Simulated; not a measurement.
# CaMg3Si4O12 (C2): Si_Mg (site 2), q = 0, part 2 of 2

Aim: the structure, spin and electronic states of Si_Mg (site 2) in CaMg3Si4O12 (C2) with charge 0. The model is a cell of 80 host atoms with 1 Mg taken out and 1 Si put in.

Plane-wave PAW DFT, PBEsol; relaxation and single points of a defect supercell.

So far: The structure; Relaxation, PBEsol.

## (3) Levels and charges at this geometry

Level of this step: plane-wave PAW DFT, PBEsol; single point of a neutral defect supercell on the structure relaxed with PBEsol.

The relaxed structure is kept and the sampling changed to a 2×2×2 shifted mesh. This run also reports how far each state near the gap is spread.

The sampling is now a 2×2×2 shifted mesh.

Input file q0.point/input.yaml:

```yaml
crystal:
  checkpoint: "../q0.relax.run"
  host: checkpoint
basis:
  ecutwfc: 420
  xc_grid: 2
hamiltonian:
  xc: pbesol
kpoints:
  mp_grid: { grid: [2, 2, 2], shift: [0.5, 0.5, 0.5] }
scf:
  occupations: { method: fermi_dirac, width: 0.01 }
  max_iter: 60
output:
  forces: true
  eigenvalues: true
  charged_corrections:
    epsilon: [[2.95, 0.0, 0.03], [0.0, 2.96, 0.0], [0.03, 0.0, 3.03]]
    static_epsilon: [[8.32, 0.0, -0.49], [0.0, 8.02, 0.0], [-0.49, 0.0, 7.21]]
    defect_position: [0.372296, 0.627704, 0.372296]
  eigenstates: { localisation: true }
  populations: true
  band_densities: [{ bands: [v1, v1] }, { bands: [c1, c1] }]
  write_density: true
  write_potential: true
  volumetric_format: npy
checkpoint:
  read: "../q0.relax.run"
  write: "../q0.point.run"
  compress: false
  write_wavefunctions: false
  write_every: 100000
```

The run is started by

```sh
> dft run input.yaml --threads 4 --pin off --max-ram 7536MiB --backend cpu --events-out ev --progress --plain --runs-dir out
```

Numbers of over 12 decimals in the logs are rounded to 6 here.

The log of the run:

```text
[...]
crystal.checkpoint: the structure is that of <dir>, a `relax` run, at its step 11: its result, under pbesol at a charge of 0 e; 80 atoms read, 0 with a starting moment; crystal.structure_sha256 for this input is
[...]
Crystal: 80 atoms, lattice volume = 867.851 Å³
Basis set: ecut = 420 eV, 16945 PW (Γ), exchange–correlation on 144×144×180 points (8 copies of the dense FFT grid, shifted against one another)
Bands: 333, of which v1, the nominal top of the filled ones, is band 253 counted from 1 (252 counted from 0)
Symmetry: 1 space group operations
[...]
k-points: 4 of 8 (time reversal used)
[...]
iter 1 solved again at ethr=3.81e-7 eV; its pass at ethr=3.10e-3 eV (dr2=1.93e-3 eV) is discarded
[...]
SCF iter   6: F=-65801.288138 eV  HF=-65801.288138 eV  |F-HF|=1.46e-11  |Δ(HF+E_count)|=   3.26e-8  Δρ=1.00e-6  dr2=7.31e-9  ethr=1.98e-11  ⟨swp⟩=7.8  Hψ=7040  notcnv=0
SCF 1 converged in 6 iterations: F = -65801.288138 eV  dr2 = 7.31e-9
[...]
SCF converged after 6 iterations
Free energy (F): -65801.288138 eV
[...]
Internal energy: -65801.288138 eV  (E = F + TS)
E sigma→0 (E₀):  -65801.288138 eV
Fermi energy:    9.479689 eV
[...]
--- Forces (eV/Å), atoms counted from 1 ---
  atom   1  Ca    -0.00007472     0.00469059     0.00258214
  atom   2  Ca     0.00076392     0.00080330    -0.00080054
  [... 4 atoms left out ...]
  atom   7  Mg     0.00023874    -0.00256571    -0.00442779
  [... 5 atoms left out ...]
  atom  13  Si     0.00091825    -0.02664888     0.01127307
  [... 16 atoms left out ...]
  atom  30  Si    -0.01578500     0.00418877    -0.00716403
  [... 12 atoms left out ...]
  atom  43  O     -0.01231814     0.01960495     0.00954421
  [... 2 atoms left out ...]
  atom  46  O      0.01827210     0.01977231     0.00962744
  [... 3 atoms left out ...]
  atom  50  O     -0.00910358    -0.00313414    -0.02445031
  [... 4 atoms left out ...]
  atom  55  O      0.00506542     0.00286529     0.01221759
  [... 13 atoms left out ...]
  atom  69  O     -0.00173937     0.00057994    -0.00205398
  [... 3 atoms left out ...]
  atom  73  O      0.00371540    -0.00371836    -0.00296114
  [... 3 atoms left out ...]
  atom  77  O      0.00229264    -0.00738605     0.00083198
  [... 3 atoms left out ...]
  max |Σ_I F_I| component: 8.74e-5 eV/Å
--- Band table (eV) ---
[...]
[... further k-points left out ...]
--- Löwdin populations: 80 sites ---
  site symbol       q [e]
     0     Ca      8.2406
     1     Ca      8.2422
  [... 4 atoms left out ...]
     6     Mg      8.3996
  [... 5 atoms left out ...]
    12     Si      3.2255
  [... 16 atoms left out ...]
    29     Si      2.3799
  [... 12 atoms left out ...]
    42      O      6.8692
  [... 2 atoms left out ...]
    45      O      6.8683
  [... 3 atoms left out ...]
    49      O      6.8285
  [... 4 atoms left out ...]
    54      O      6.9300
  [... 13 atoms left out ...]
    68      O      6.8082
  [... 3 atoms left out ...]
    72      O      6.8020
  [... 3 atoms left out ...]
    76      O      6.7992
  [... 3 atoms left out ...]
  spilling = 0.011645 (of n_electrons = 506.000000)
--- Band densities, each state counted as filled ---
  window                                       electrons  max residual (eV)  cut levels
  bands: [v1, v1]                               2.000000             2.4e-9           0
  bands: [c1, c1]                               2.000000             3.3e-4           0
```

Run time: 2 min. Hardware: 4 threads of Arm Neoverse V1, shared host; peak memory 4.9 GiB; 7.7 min of CPU time.

Under PBEsol at a 2×2×2 shifted mesh the largest force component on this structure is 0.03 eV/Å.

States next to the filling edge at the first k-point, on the run's own zero (eigenstates.tsv). The participation number counts the atoms that a state is spread over, of 80; bands count from 0.

```csv
spin,band,energy (eV),occupation,participation,largest share on,share
both,247,5.544,2.00,18.7,O63,0.13
both,248,5.563,2.00,20.5,O55,0.12
both,249,5.585,2.00,11.0,O49,0.16
both,250,5.688,2.00,7.5,O57,0.27
both,251,5.743,2.00,5.4,O55,0.39
both,252,7.887,2.00,3.6,Si13,0.50
both,253,11.043,0.00,58.8,Mg15,0.05
both,254,11.868,0.00,9.6,Si13,0.29
both,255,12.333,0.00,23.4,Mg16,0.14
both,256,12.389,0.00,23.2,Mg15,0.15
both,257,12.546,0.00,26.5,Si13,0.13
```

Under PBEsol at the first k-point of a 2×2×2 shifted mesh, the highest filled state is spread over 4 of 80 atoms, and the lowest empty one, 3.16 eV above it, is spread over 59 of 80 atoms.

Valence electrons by atom (Löwdin), nearest atoms first, with the excess over far atoms of the same element, which can also hold differences between inequivalent host sites (the log counts sites from 0):

```csv
atom,distance from the centre (Å),electrons,excess
Si13,0.19,3.225,0.829
O46,1.90,6.868,-0.110
O43,1.91,6.869,-0.110
O50,2.05,6.828,-0.150
O55,2.42,6.930,-0.049
Mg7,2.98,8.400,0.012
O73,3.00,6.802,-0.177
O77,3.02,6.799,-0.180
```

Smooth density of the highest filled band in the ac plane at fractional y = 0.628, through the centre, with atoms of Ca and Si and Mg and O within 0.45 Å of it.

Ten steps, logarithmic in the rise over the least value, from '_' (0.00 Å⁻³) to '@' (0.31 Å⁻³), each cell a mean:
```
__________________________________________________________
__________________________________________________________
__________________________________________________________
__________________________________________________________
__________________________________________________________
__________________________________________________________
__________________________________________________________
__________________________________________________________
__________________....____________________________________
__________________......__________________________________
________________..::......____________________________....
__::::____..::....==**==..____________________________....
__::==::__--++++++==----::________________________________
____..____--**%%%%%%**==::________________________________
__________--**%%@@@@##**++--______________________________
__________..==**%%@@@@%%##++..::::________________________
__________....--**%%@@@@%%##----==::______________________
__________----..::++**####**==..::::______________________
____________::::__..::--====--..__________________________
________________________......____________________________
__________________________________________________________
__________________________________________________________
__________________________________________________________
__________________________________________________________
```
Columns run along a (10.3 Å), rows up along c (13.2 Å). Atoms in or near the plane, at fractional coordinates: Ca at (0.91, 0.40), Ca at (0.90, 0.90), Si at (0.36, 0.38), Mg at (0.37, 0.87), Si at (0.30, 0.10), Si at (0.30, 0.59), O at (0.05, 0.46), O at (0.05, 0.96).

Smooth density of the lowest empty band in the ac plane at fractional y = 0.628, through the centre, with atoms of Ca and Si and Mg and O within 0.45 Å of it.

Ten steps, logarithmic in the rise over the least value, from '0' (0.01 × 1e-2 Å⁻³) to '9' (2.19 × 1e-2 Å⁻³), each cell a mean:
```
47744788753312343113235666542
12325789875433344322212355442
13446789988744333443210035674
34445689998864312234432003443
55422357999987525523443100135
55524775689998753421343114324
55542676367888765433444226752
45655432466666666655544423542
66666666577654456666554444203
56666666446654445666654444432
23455554355444444455555544431
56424555357523442112355554421
35412567753212333134224554321
00001467887533333223311234331
01111246886554323333221025553
22211124677765212233332104432
44311012468887413323443100134
55313541356777632223443124224
55431453345566554444554237742
56554322455444555555554424652
67665544356543345566554455324
67766553124443344556555556655
34566653265333333445555556654
68635776357622332112456666642
```
Columns run along a (10.3 Å), rows up along c (13.2 Å). Atoms in or near the plane, at fractional coordinates: Ca at (0.91, 0.40), Ca at (0.90, 0.90), Si at (0.36, 0.38), Mg at (0.37, 0.87), Si at (0.30, 0.10), Si at (0.30, 0.59), O at (0.05, 0.46), O at (0.05, 0.96).

Valence density in the ac plane at fractional y = 0.628, through the centre, with atoms of Ca and Si and Mg and O within 0.45 Å of it. It is the smooth field of the valence electrons, not physical close to the nuclei.

Ten steps, logarithmic in the rise over the least value, from '_' (0 e/Å³) to '@' (17 e/Å³), each cell a mean:
```
++**++--..________::------..____..::====--::....::::....::
::----::..______..==++--....______..--====--::::++****==::
..______________..**@@@@**............::::::..::++######==
::________________--%%@@##--::----::..__________::++****++
..__..::----::..______::::....--====--::______....::::--::
______::==**++--..____________..--==--::..__..::--====::..
______..--++**++--..______________......______..==++**==::
..______..::--==--::..________________________..::==++++--
....______....::..........____________________....::::--::
::..________....::::::....____________________........::::
==--::________..--====--..________________________....::--
++**==::______..::==++++--..____..::::::..____________::==
==**++--..______..::--==--..____..::====--::....::::::..::
::----::..____..::::::::::..______..--====--::::==****==::
::____________..::::..................::::::....==**####++
--..____..____....::::..::::::----::..__________..==****++
..__..::----::......::::::::::--====::..______....::::----
____..::==++++--..____..........::--::..____..::====--::..
______..--++++==::..______________....________::==++**==::
..______..::----::....________________________..::==++==--
..________..............______________________....::::--::
::..________..::------::..____________________........::::
==--::________..--++++==::________________________....::--
****==::________::==++++--..____..::::::..____________::==
```
Columns run along a (10.3 Å), rows up along c (13.2 Å). Atoms in or near the plane, at fractional coordinates: Ca at (0.91, 0.40), Ca at (0.90, 0.90), Si at (0.36, 0.38), Mg at (0.37, 0.87), Si at (0.30, 0.10), Si at (0.30, 0.59), O at (0.05, 0.46), O at (0.05, 0.96).

From the caveats of place-levels on the PBEsol run of this state at a 2×2×2 shifted mesh, each cut to its opening words:

- charge 0: its displacements don't fall off away from the defect: farther atoms stand 0.051 Å off the host's places

## (4) Summary of results

```yaml
charge: 0
total_moment: none, the run has no spin polarisation
energy_gained_in_the_first_finished_relaxation_of_this_state_as_set_up: 2.77 eV, from the randomly displaced start
largest_displacement_from_the_ideal_sites: 0.44 Å
neighbours_of_si13: O 1.87, O 1.88, O 1.89, O 2.60, O 2.95, Mg 2.96, Si 2.98 Å
move_of_si13_off_its_site: 0.19 Å
highest_filled_state_at_the_first_k_point: spread over 4 of 80 atoms
lowest_empty_state_at_the_first_k_point: 3.16 eV above it, spread over 59 of 80 atoms
```

At charge 0 the cell relaxes by 2.77 eV from its start (a figure that depends in part on that start) in its first finished relaxation; after the last one (PBEsol) atoms stand up to 0.44 Å from the ideal sites; at the first k-point the highest filled state is spread over 4 of 80 atoms and the lowest empty one lies 3.16 eV above it. place-levels (PBEsol) holds charge 0 at 0 μB, and puts (+1/0) at 2.66 eV above the valence top, with a gap of 4.79 eV. The energy fell by 2.772 eV from the randomly displaced start; against the sites as typed, O55 ends farthest off, by 0.44 Å, once the mean shift is taken out. What this leaves open: PBEsol makes the gap too small and tends to spread out bound carriers.

[Logs are printed without paths, hosts, clocks, repeated set-up lines and the standing remarks that a program may print on its own settings, such as how far it seeks lower states.]

[Hosts, paths, dates, database ids (printed as entryN), source tags and the programs' standing remarks are cut or masked in the printed files.]

[A defect's name tells the site on which it was built; relaxed atoms can leave that site.]

[For some hosts the program warned that the k-mesh of the response run may be too coarse for force constants and the static dielectric constant; such warnings are not shown here.]
